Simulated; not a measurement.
Planning a run of the program on GeAs (P-1). The input:

```yaml
crystal:
  lattice:
    - [3.809960537, 0.001389526, -0.0012181437]
    - [1.9021475307, 7.4185883367, -0.3943153868]
    - [0.0023216536, 1.8711395419, 9.1323759766]
  atoms:
    - { symbol: Ge, position: [0.2510184794, 0.4978583377, 0.2149353356] }
    - { symbol: Ge, position: [0.7489815206, 0.5021416623, 0.7850646644] }
    - { symbol: Ge, position: [0.3758913918, 0.2482705518, 0.0734264158] }
    - { symbol: Ge, position: [0.6241086082, 0.7517294482, 0.9265735842] }
    - { symbol: Ge, position: [0.9307196347, 0.1385984007, 0.4108530784] }
    - { symbol: Ge, position: [0.0692803653, 0.8614015993, 0.5891469216] }
    - { symbol: As, position: [0.6460427981, 0.7077281778, 0.191331586] }
    - { symbol: As, position: [0.3539572019, 0.2922718222, 0.808668414] }
    - { symbol: As, position: [0.972992444, 0.0541104297, 0.1624129269] }
    - { symbol: As, position: [0.027007556, 0.9458895703, 0.8375870731] }
    - { symbol: As, position: [0.3346671312, 0.3307145391, 0.460748272] }
    - { symbol: As, position: [0.6653328688, 0.6692854609, 0.539251728] }
kpoints:
  mp_grid: { grid: [4, 4, 2] }
hamiltonian:
  xc: lda
scf:
  occupations: { method: fixed }
gw:
  n_empty_bands: 408
  ecut_chi: 78
  qp_bands: [v4, c4]
  qp_kpoints: band_edges
  screening: { model: godby_needs }
```

```sh
dft run input.yaml --threads 3 --pin off --max-ram 92160MiB --backend cuda --events-out ev --progress --plain --runs-dir out --devices 1 --max-vram 13GiB
```

Estimate wall time and host memory on 1 × NVIDIA H100 80GB HBM3 (shared by 6 runs) with 3 threads of AMD EPYC 7R13 (Zen 3), shared host.

It took 2.1 min; on shared hardware allow 64 s to 4.3 min. Peak host memory was 3.1 GiB. The sizes that set the cost: 5125 plane waves a state, 20 irreducible k points, 495 bands summed, 419 plane waves in the screening and 7 SCF cycles.

The screening grows as filled bands × empty bands × pairs of k points, times the square of the screening basis for the matrix.

[Paths, hosts, dates, memory and timing lines, banners, echoed tables and standing remarks are left out of the program output.]

[Logs are printed without paths, hosts, clocks, repeated set-up lines and the standing remarks that a program may print on its own settings, such as how far it seeks lower states.]

[Runs of the session that timed out or met a known fault of the program may be left out.]

[Cells called generated may have been cut or substituted from an entry of the Crystallography Open Database or the Materials Project.]

[Hosts, paths, dates, database ids (printed as entryN), source tags and the programs' standing remarks are cut or masked in the printed files.]
